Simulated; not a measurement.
# Quasi-harmonic thermodynamics of AlAs (F-43m)

Wanted: α(T), C_P(T) and B(T) of AlAs in the quasi-harmonic approximation.

Measurements to reproduce:
- heat capacity C_P per formula unit 45.8 J/mol/K and bulk modulus 77 GPa near room temperature (given in “High-Throughput Prediction of Finite-Temperature Properties using the Quasi-Harmonic Approximation”, 2016, arXiv:1603.06924)

Main program and level: unnamed code; DFT LDA, scalar-relativistic, plane waves, PAW, in the first sound run; inputs show where later runs differ.

## (1) The starting structure

Symmetry: F-43m, No. 216, cubic system. The conventional cell has a = 5.661 Å, b = 5.661 Å, c = 5.661 Å, α = 90.00°, β = 90.00°, γ = 90.00°. Nearest to Al lie 4 As at 2.45 Å. Nearest to As lie 4 Al at 2.45 Å. Farther neighbours are not listed.

## (2) Probe on a coarse mesh

A cheap single point shows whether the cell is a metal or an insulator and how far it is from rest; that sets the k-mesh and the occupations of what follows.

Input file input.yaml:

```yaml
crystal:
  lattice:
    - [0.0, 2.8304, 2.8304]
    - [2.8304, 0.0, 2.8304]
    - [2.8304, 2.8304, 0.0]
  atoms:
    - { symbol: Al, position: [0.0, 0.0, 0.0] }
    - { symbol: As, position: [0.25, 0.25, 0.25] }
kpoints:
  mp_grid: { grid: [6, 6, 6] }
hamiltonian:
  xc: lda
scf:
  occupations: { method: gaussian, width: 0.1 }
output:
  forces: true
  stress: true
  eigenvalues: true
```

The run is started by

```sh
$ dft run input.yaml --threads 4 --pin off --max-ram 8192MiB --backend cpu --events-out ev --progress --plain --runs-dir out
```

Numbers of over 12 decimals in the logs are rounded to 6 here.

Output:

```text
Engine: dft, aarch64-unknown-linux-gnu
Pseudopotentials: kind: paw
Pseudopotential: Al, paw, valence charge 3, recommended cutoff 420 eV (normal), Al.paw
Pseudopotential: As, paw, valence charge 15, recommended cutoff 420 eV (normal), As.paw
Functional definition: SPW92
  exchange = slater_x
  correlation = pw_c
Crystal: 2 atoms, lattice volume = 45.350 Å³
Basis set: ecut = 420 eV, 893 PW (Γ)
Bands: 13, of which v1, the nominal top of the filled ones, is band 9 counted from 1 (8 counted from 0)
Symmetry: 24 space group operations
Space group: F-43m (ITA 216), of the structure as read, at distance tolerance 3.6e-5 Å
k-points: 16 of 216 (time reversal used)
Non-local potential: Al, projectors of the file, l = 0: 2, l = 1: 2, l = 2: 1
Non-local potential: As, projectors of the file, l = 0: 2, l = 1: 2, l = 2: 3, l = 3: 1
PAW form: soft (Blöchl's): semilocal exchange-correlation on the pseudo side does not see the compensation charge
PAW frozen core: Al, regenerated for the run's functional, and the local potential with it (the file was generated under x = pbe(κ = 0.804, μ = 0.219515), c = pbe(β = 0.066725))
PAW frozen core: As, regenerated for the run's functional, and the local potential with it (the file was generated under x = pbe(κ = 0.804, μ = 0.219515), c = pbe(β = 0.066725))
PAW one-centre angular grid: Al, 110 points (default); XC on 64 Gauss nodes
PAW one-centre angular grid: As, 590 points (default); XC on 64 Gauss nodes
Initial density: superposition of atomic densities (neutral atoms: chi_scale 0, normalization atom), corrected by the library's trained network
Initial wavefunctions: pseudopotential atomic-orbital guess
Functional: x = slater, c = lda
SCF iter   1: F=—  HF=-5287.476707 eV  |F-HF|=—  |Δ(HF+E_count)|=         —  Δρ=3.90e-3  dr2=3.54e-3  ethr=1.77e-3  ⟨swp⟩=5.2  Hψ=1214  notcnv=0
preconditioner: auto → none  [insulator: Δε(μ)=1.341 eV  Ē_g=9.854 eV  σ=0.100 eV  W_gap=1.00  n_scr=14 (ndim 8)  ℏωp=15.6 eV  f_vac=0.006  D(μ)=0.00/eV (n_scr^D=0)  ε∞_Penn≈3.5]
SCF iter   2: F=—  HF=-5287.475766 eV  |F-HF|=—  |Δ(HF+E_count)|=   9.40e-4  Δρ=1.93e-3  dr2=7.91e-4  ethr=1.97e-5  ⟨swp⟩=1.4  Hψ=353  notcnv=0
SCF iter   3: F=—  HF=-5287.475659 eV  |F-HF|=—  |Δ(HF+E_count)|=   1.07e-4  Δρ=1.35e-4  dr2=8.36e-6  ethr=4.39e-6  ⟨swp⟩=1.4  Hψ=244  notcnv=0
SCF iter   4: F=—  HF=-5287.475657 eV  |F-HF|=—  |Δ(HF+E_count)|=   2.70e-6  Δρ=1.42e-5  dr2=6.59e-8  ethr=4.64e-8  ⟨swp⟩=2.0  Hψ=349  notcnv=0
iter 5 did not close the SCF: its close was put off for the readings that it lacked (scf_convergence_deferred on its scf_iter line)
SCF iter   5: F=-5287.475656 eV  HF=-5287.475656 eV  |F-HF|=4.27e-8  |Δ(HF+E_count)|=   3.41e-7  Δρ=1.03e-5  dr2=2.54e-8  ethr=3.66e-10  ⟨swp⟩=2.0  Hψ=352  notcnv=0
SCF iter   6: F=-5287.475656 eV  HF=-5287.475656 eV  |F-HF|=9.48e-9  |Δ(HF+E_count)|=   1.51e-8  Δρ=2.96e-6  dr2=5.48e-9  ethr=1.41e-10  ⟨swp⟩=2.0  Hψ=711  notcnv=0
SCF 1 converged in 6 iterations: F = -5287.475656 eV  dr2 = 5.48e-9
  greatest PAW one-centre occupation: 0.999 electrons in one spin orbital (limit 2), on the As atom at site 1 (counted from 0), in its partial waves of l = 2
SCF converged after 6 iterations
Free energy (F): -5287.475656 eV
Harris-Foulkes:  -5287.475656 eV  (|F-HF|=9.48e-9)
Internal energy: -5287.475656 eV  (E = F + TS)
E sigma→0 (E₀):  -5287.475656 eV
Fermi energy:    6.799699 eV
--- Per-component energies (eV) ---
  E_band       = -272.305807
  E_kinetic    = 127.364220
  E_local      = -2122.671832  (includes V_loc(G=0)·N_el)
  E_nonlocal   = -654.139852
  E_hartree    = 1132.046475
  E_xc         = -118.396404
  E_vxc        = -109.058343  (∫ρ·V_xc dr)
  E_paw        = -2197.473157  (= ΣΔE_a)
  E_vpaw       = 222.103522  (= ΣTr[D̂ρ^β])
  E_aug_tail   = 0.000005  (compensation charges beyond the density's cutoff)
  E_ewald      = -1456.336059
  E_core_change = 2.130947  (= ΣΔE_core)
  E_smearing   = -0.000000  (= −TS)
  E_closure    = 0.000000  (closes the sum)
  Σ components = -5287.475656   (vs F -5287.475656, Δ=0.00e0)
--- Forces (eV/Å), atoms counted from 1 ---
  atom   1  Al     0.00000000    -0.00000000     0.00000000
  atom   2  As    -0.00000000    -0.00000000     0.00000000
  max |Σ_I F_I| component: 1.90e-16 eV/Å
--- Stress (GPa, compression-positive) ---
       -1.216580      -0.000000      -0.000000
       -0.000000      -1.216580       0.000000
       -0.000000       0.000000      -1.216580
  P = ⅓ Tr σ = -1.2166 GPa (-12.166 kbar)
--- Band table (eV; the first three rows and the last of 16) ---
  k-point 0: bands = [... 5 lower, -5.7833, 6.1267, 6.1267, 6.1267, 7.9732, 10.3891, 10.3891, 10.3891]
  k-point 1: bands = [... 5 lower, -5.5169, 3.9968, 5.8652, 5.8652, 8.8152, 10.8216, 10.8216, 11.2226]
  k-point 2: bands = [... 5 lower, -4.8444, 1.6115, 5.4673, 5.4673, 8.3690, 10.9571, 10.9571, 13.4799]
  k-point 15: bands = [... 5 lower, -3.8142, 0.9288, 3.1818, 3.4325, 9.2190, 10.1660, 13.1608, 13.8765]
```

It took 0.43 s on 4 threads of Arm Neoverse V1, shared host; peak memory 0.28 GiB; 1.2 s of CPU time.

This step gave:

```
pressure          : -1.217 GPa
gap on the k-mesh : 1.346 eV
volume per atom   : 22.67 Å³
```

The start is under -1.2 GPa at this level and looks like an insulator or semiconductor on this mesh.

## (3) Relaxation

The vibrations must be taken about the equilibrium of this functional, not about the starting cell, so the structure is relaxed.

input.yaml, the sections that differ from step 2:

```yaml
kpoints:
  mp_grid: { grid: [8, 8, 8] }
scf:
  occupations: { method: gaussian, width: 0.02 }
output:
  forces: true
  stress: true
  eigenvalues: true
  write_density: true
  write_potential: true
  elf: true
  volumetric_format: npy
relax:
  adjacent_minimum: "off"
  f_tol: 0.005
  max_steps: 80
  cell: { stress_tol: 0.05 }
# crystal, hamiltonian: as in step 2
```

Output:

```text
[...]
Crystal: 2 atoms, lattice volume = 45.350 Å³
Basis set: ecut = 420 eV, 893 PW (Γ)
Bands: 13, of which v1, the nominal top of the filled ones, is band 9 counted from 1 (8 counted from 0)
Symmetry: 24 space group operations
[...]
k-points: 29 of 512 (time reversal used)
[...]
SCF iter   1: F=—  HF=-5287.488110 eV  |F-HF|=—  |Δ(HF+E_count)|=         —  Δρ=4.01e-3  dr2=4.03e-3  ethr=1.77e-3  ⟨swp⟩=6.0  Hψ=2368  notcnv=0
[...]
SCF iter   6: F=-5287.487017 eV  HF=-5287.487017 eV  |F-HF|=3.33e-10  |Δ(HF+E_count)|=   3.83e-8  Δρ=2.73e-6  dr2=1.70e-9  ethr=1.67e-10  ⟨swp⟩=5.1  Hψ=2017  notcnv=0
SCF 1 converged in 6 iterations: F = -5287.487017 eV  dr2 = 1.70e-9
[...]
relax step   1: F+E_penalty+E_count = -5287.48701721 eV  Δ(F+E_penalty+E_count) = +0.000e0 eV  max|allowed force component| = 8.847e-17 eV/Å  Δτ_max = 0.0000 Å  P = -1.229 GPa  Ω = 45.350 Å³  (6 SCF iters, dr2 threshold 1.00e-7 eV, accepted)
Crystal: 2 atoms, lattice volume = 44.691 Å³
[...]
iter 1 solved again at ethr=2.09e-6 eV; its pass at ethr=3.10e-3 eV (dr2=3.76e-4 eV) is discarded
[...]
SCF iter   4: F=-5287.490044 eV  HF=-5287.490044 eV  |F-HF|=4.07e-8  |Δ(HF+E_count)|=   1.77e-6  Δρ=2.22e-5  dr2=1.36e-7  ethr=1.11e-9  ⟨swp⟩=6.2  Hψ=2239  notcnv=0
SCF 2 converged in 4 iterations: F = -5287.490044 eV  dr2 = 1.36e-7
relax step   2: F+E_penalty+E_count = -5287.49004406 eV  Δ(F+E_penalty+E_count) = -3.027e-3 eV  max|allowed force component| = 3.444e-17 eV/Å  Δτ_max = 0.0000 Å  P = -0.163 GPa  Ω = 44.691 Å³  energy of the carried Pulay correction = +1.368e-4 eV  (4 SCF iters, dr2 threshold 2.00e-7 eV, accepted)
Crystal: 2 atoms, lattice volume = 44.592 Å³
[...]
SCF iter   4: F=-5287.490114 eV  HF=-5287.490114 eV  |F-HF|=8.12e-10  |Δ(HF+E_count)|=   5.49e-8  Δρ=3.66e-6  dr2=3.58e-9  ethr=3.69e-10  ⟨swp⟩=7.2  Hψ=2064  notcnv=0
SCF 3 converged in 4 iterations: F = -5287.490114 eV  dr2 = 3.58e-9
relax step   3: F+E_penalty+E_count = -5287.49011388 eV  Δ(F+E_penalty+E_count) = -6.982e-5 eV  max|allowed force component| = 1.941e-17 eV/Å  Δτ_max = 0.0000 Å  P = +0.004 GPa  Ω = 44.592 Å³  energy of the carried Pulay correction = +1.575e-4 eV  (4 SCF iters, dr2 threshold 6.64e-8 eV, accepted)
[...]
SCF iter   5: F=-5287.489962 eV  HF=-5287.489962 eV  |F-HF|=9.09e-13  |Δ(HF+E_count)|=  3.09e-11  Δρ=4.78e-8  dr2=3.56e-13  ethr=1.00e-12  ⟨swp⟩=5.0  Hψ=1360  notcnv=0
SCF 4 converged in 5 iterations: F = -5287.489962 eV  dr2 = 3.56e-13
relax step   4: F+E_penalty+E_count = -5287.48996166 eV  Δ(F+E_penalty+E_count) = +1.522e-4 eV  max|allowed force component| = 1.070e-17 eV/Å  Δτ_max = 0.0000 Å  P = -0.000 GPa  Ω = 44.592 Å³  stress off target by 6.12e-5 GPa  SCF on the basis re-selected at this cell (its energy is not comparable with the rows above)  (5 SCF iters)
basis re-selected at this cell: Δ(F+E_penalty+E_count) = +1.522e-4 eV, ΔP = -0.005 GPa vs the last step (what re-selecting the basis moved, of the pressure what is left beyond the Pulay correction that the steps carried, after the strain that the cell walked since its last selection, with what the two solves' SCF thresholds leave and, on support functions, any second-order correction that the steps lacked; it is no m [...]
SCF converged after 5 iterations
Free energy (F): -5287.489962 eV
[...]
Internal energy: -5287.489962 eV  (E = F + TS)
E sigma→0 (E₀):  -5287.489962 eV
Fermi energy:    6.967843 eV
[...]
--- Stress (GPa, compression-positive) ---
       -0.000061      -0.000000      -0.000000
       -0.000000      -0.000061       0.000000
       -0.000000       0.000000      -0.000061
  P = ⅓ Tr σ = -0.0001 GPa (-0.001 kbar)
--- Band table (eV; the first three rows and the last of 29) ---
  k-point 0: bands = [... 5 lower, -5.6979, 6.3061, 6.3061, 6.3061, 8.2878, 10.6025, 10.6025, 10.6025]
  k-point 1: bands = [... 5 lower, -5.5427, 4.8471, 6.1435, 6.1435, 9.0571, 10.8867, 10.8867, 10.9905]
  k-point 2: bands = [... 5 lower, -5.1118, 2.8633, 5.8231, 5.8231, 8.8724, 11.2230, 11.2230, 12.7303]
  k-point 28: bands = [... 5 lower, -3.6656, 1.1726, 3.0531, 3.4215, 10.5672, 11.9653, 11.9919, 12.3132]
--- Relaxed structure (3 steps of the walk, 3 accepted, 1 SCFs on fresh bases) ---
  F+E_penalty+E_count = -5287.48996166 eV   max|allowed force component| = 1.070e-17 eV/Å   (the final SCF, on the basis selected at the relaxed cell)
  cell:  # Å, volume = 44.5917 Å³
    - [0, 2.814544, 2.814544]
    - [2.814544, 0, 2.814544]
    - [2.814544, 2.814544, 0]
  atoms:
    - { symbol: Al, position: [0, 0, 0] }
    - { symbol: As, position: [0.250000, 0.250000, 0.250000] }
```

Run time: 2.4 s. Hardware: 4 threads; peak memory 0.33 GiB.

The steps of the relaxation:

```tsv
step	energy less that of the first step (eV)	largest force component (eV/Å)	pressure (GPa)	volume (Å³)
1	0.0000	0.0000	-1.23	45.35
2	-0.0030	0.0000	-0.16	44.69
3	-0.0031	0.0000	0.00	44.59
4*	-0.0029	0.0000	0.00	44.59
```

Relaxation steps marked * repeat the geometry before them on a plane-wave basis chosen anew for their cell, so energy and pressure can jump there.

The run keeps the 24 symmetry operations that it works with, so distortions that break them were not tested.

```tsv
conventional cell, symmetrised	before	after	change
a (Å)	5.661	5.629	-0.6 %
b (Å)	5.661	5.629	-0.6 %
c (Å)	5.661	5.629	-0.6 %
volume (Å³/atom)	22.67	22.30	-1.7 %
```

The relaxed structure:

```xyz
2
Lattice="0.0000 2.8145 2.8145 2.8145 0.0000 2.8145 2.8145 2.8145 0.0000" Properties=species:S:1:pos:R:3 pbc="T T T"
Al    0.0000    0.0000    0.0000
As    1.4073    1.4073    1.4073
```

Numbers from this step:

```
pressure          : -6.12e-5 GPa
gap on the k-mesh : 1.323 eV
volume per atom   : 22.30 Å³
```

ELF in the ac plane of a cell with a along [110], b along [-110] and c along [001] of the cube at fractional y = 0.000, with atoms of Al and As within 0.2 Å of it. It is the smooth field of the valence electrons, not physical close to the nuclei.

Ten even steps from '_' (0.02) to '@' (0.89), each cell a mean:
```
__::%%@@%%####%%@@++____::%%@@%%####%%@@++__
::##@@@@##**##%%@@@@==::##@@@@##**##%%@@@@==
==%%@@%%++--==##@@@@**==%%@@%%++--==##@@@@**
--**####--..::++####==--**####--..::++####==
..--****++----****++::..--****++----****++::
__..==**********++--____..==**********++--__
____::++**####**--..______::++**####**--..__
______::==++++--..__________::==++++--..____
________..::..________________..::..________
____________________________________________
....______________........______________....
----::__________..::------::__________..::--
----::..______..::--------::..______..::----
__..::--::..::::--..____..::--::..::::--..__
..__==**++++++**++..__..__==**++++++**++..__
```
Columns run along a (8.0 Å), rows up along c (5.6 Å), edges of the conventional cell, whose origin can differ from the input's. Atoms in or near the plane, at fractional coordinates: Al at (0.50, 0.00), Al at (0.00, 0.00), As at (0.75, 0.75), As at (0.25, 0.75).

Valence density in the ac plane of a cell with a along [110], b along [-110] and c along [001] of the cube at fractional y = 0.000, with atoms of Al and As within 0.2 Å of it. It is the smooth field of the valence electrons, not physical close to the nuclei.

Values in e/Å³, 8 rows by 16 columns, each cell a mean:
```
 0  0  0  1  1  0  0  0  0  0  0  1  1  0  0  0
 0  0  1 10 15  2  0  0  0  0  1 10 15  2  0  0
 0  0  1  6 10  1  0  0  0  0  1  6 10  1  0  0
 0  0  0  0  0  0  0  0  0  0  0  0  0  0  0  0
 0  0  0  0  0  0  0  0  0  0  0  0  0  0  0  0
 0  0  0  0  0  0  0  0  0  0  0  0  0  0  0  0
 0  0  0  0  0  0  0  0  0  0  0  0  0  0  0  0
 0  0  0  0  0  0  0  0  0  0  0  0  0  0  0  0
```
Columns run along a (8.0 Å), rows up along c (5.6 Å), edges of the conventional cell, whose origin can differ from the input's. Atoms in or near the plane, at fractional coordinates: Al at (0.50, 0.00), Al at (0.00, 0.00), As at (0.75, 0.75), As at (0.25, 0.75).

Electrostatic potential energy in the ac plane of a cell with a along [110], b along [-110] and c along [001] of the cube at fractional y = 0.000, with atoms of Al and As within 0.2 Å of it. With pseudopotentials it is smooth inside the atoms' cores, unlike the true potential.

Ten even steps from '_' (-11 eV) to '@' (11 eV), each cell a mean:
```
==__::**##****##==__::==__::**##****##==__::
__..====......--++::____..====......--++::__
==++**..--%%**__==**++==++**..--%%**__==**++
%%%%**__##@@@@::--##%%%%%%**__##@@@@::--##%%
@@@@##..--%%**__++%%@@@@@@##..--%%**__++%%@@
@@@@%%++......--##@@@@@@@@%%++......--##@@@@
@@@@@@%%##++**##@@@@@@@@@@@@%%##++**##@@@@@@
@@@@@@@@@@%%@@@@@@@@@@@@@@@@@@@@%%@@@@@@@@@@
@@@@@@@@@@@@@@@@@@@@@@@@@@@@@@@@@@@@@@@@@@@@
@@@@@@@@@@@@@@@@@@@@@@@@@@@@@@@@@@@@@@@@@@@@
@@@@@@@@@@@@@@@@@@@@@@@@@@@@@@@@@@@@@@@@@@@@
####%%@@@@@@@@@@%%%%######%%@@@@@@@@@@%%%%##
..--**%%@@@@@@%%##++::..--**%%@@@@@@%%##++::
..__--##@@@@@@%%++____..__--##@@@@@@%%++____
++....**%%@@%%##==__==++....**%%@@%%##==__==
```
Columns run along a (8.0 Å; values clipped at the 3rd and 97th percentile), rows up along c (5.6 Å), edges of the conventional cell, whose origin can differ from the input's. Atoms in or near the plane, at fractional coordinates: Al at (0.50, 0.00), Al at (0.00, 0.00), As at (0.75, 0.75), As at (0.25, 0.75).

The relaxation ends with a pressure of 0.00 GPa.

## (4) Tight relaxation

The thresholds are tightened for a last relaxation ahead of the phonons, and where mesh or smearing change with them the cell follows.

Input file input.yaml:

```yaml
crystal:
  lattice:
    - [0.0, 2.8145444998, 2.8145444998]
    - [2.8145444998, 0.0, 2.8145444998]
    - [2.8145444998, 2.8145444998, 0.0]
  atoms:
    - { symbol: Al, position: [0.0, 0.0, 0.0] }
    - { symbol: As, position: [0.25, 0.25, 0.25] }
kpoints:
  mp_grid: { grid: [8, 8, 8] }
hamiltonian:
  xc: lda
scf:
  occupations: { method: fixed }
output:
  forces: true
  stress: true
  eigenvalues: true
relax:
  adjacent_minimum: "off"
  f_tol: 0.001
  max_steps: 60
  cell: { stress_tol: 0.01 }
```

Output:

```text
[...]
Crystal: 2 atoms, lattice volume = 44.592 Å³
Basis set: ecut = 420 eV, 893 PW (Γ)
Bands: 13, of which v1, the nominal top of the filled ones, is band 9 counted from 1 (8 counted from 0)
Symmetry: 24 space group operations
[...]
k-points: 29 of 512 (time reversal used)
[...]
k-point 28: bands = [... 5 lower, -3.6656, 1.1726, 3.0531, 3.4215, 10.5672, 11.9653, 11.9919, 12.3132]
--- Relaxed structure (1 steps of the walk, 1 accepted, 1 SCFs on fresh bases) ---
[...]
cell:  # Å, volume = 44.5917 Å³
    - [0.0, 2.8145444998, 2.8145444998]
    - [2.8145444998, 0.0, 2.8145444998]
    - [2.8145444998, 2.8145444998, 0.0]
  atoms:
    - { symbol: Al, position: [0.0, 0.0, 0.0] }
    - { symbol: As, position: [0.25, 0.25, 0.25] }
[key lines of the parts left out:]
SCF converged after 5 iterations
Free energy (F): -5287.489962 eV
Fermi energy:    6.306145 eV
P = ⅓ Tr σ = -0.0001 GPa (-0.001 kbar)
```

Elapsed: 1.3 s, on 4 threads; peak memory 0.31 GiB; 4.2 s of CPU time.

Little changed from the start: no atom moved by 0.005 Å and no cell edge by 0.1 %.

This step gave:

| Property | Result |
| --- | --- |
| pressure | -6.08e-5 GPa |

The residual pressure is -6.1e-5 GPa, small enough for phonons.

(Continued in part 2 of 3.)

[Logs are printed without paths, hosts, clocks, repeated set-up lines and the standing remarks that a program may print on its own settings, such as how far it seeks lower states.]

[Hosts, paths, dates, database ids (printed as entryN), source tags and the programs' standing remarks are cut or masked in the printed files.]

[A step with changed settings may run another functional than the one named; its input shows which.]

[Pressures of single members of a volume series are the stress at the run's cutoff; with an incomplete basis they can lie off −dE/dV of the same runs, and they are not shown converged.]
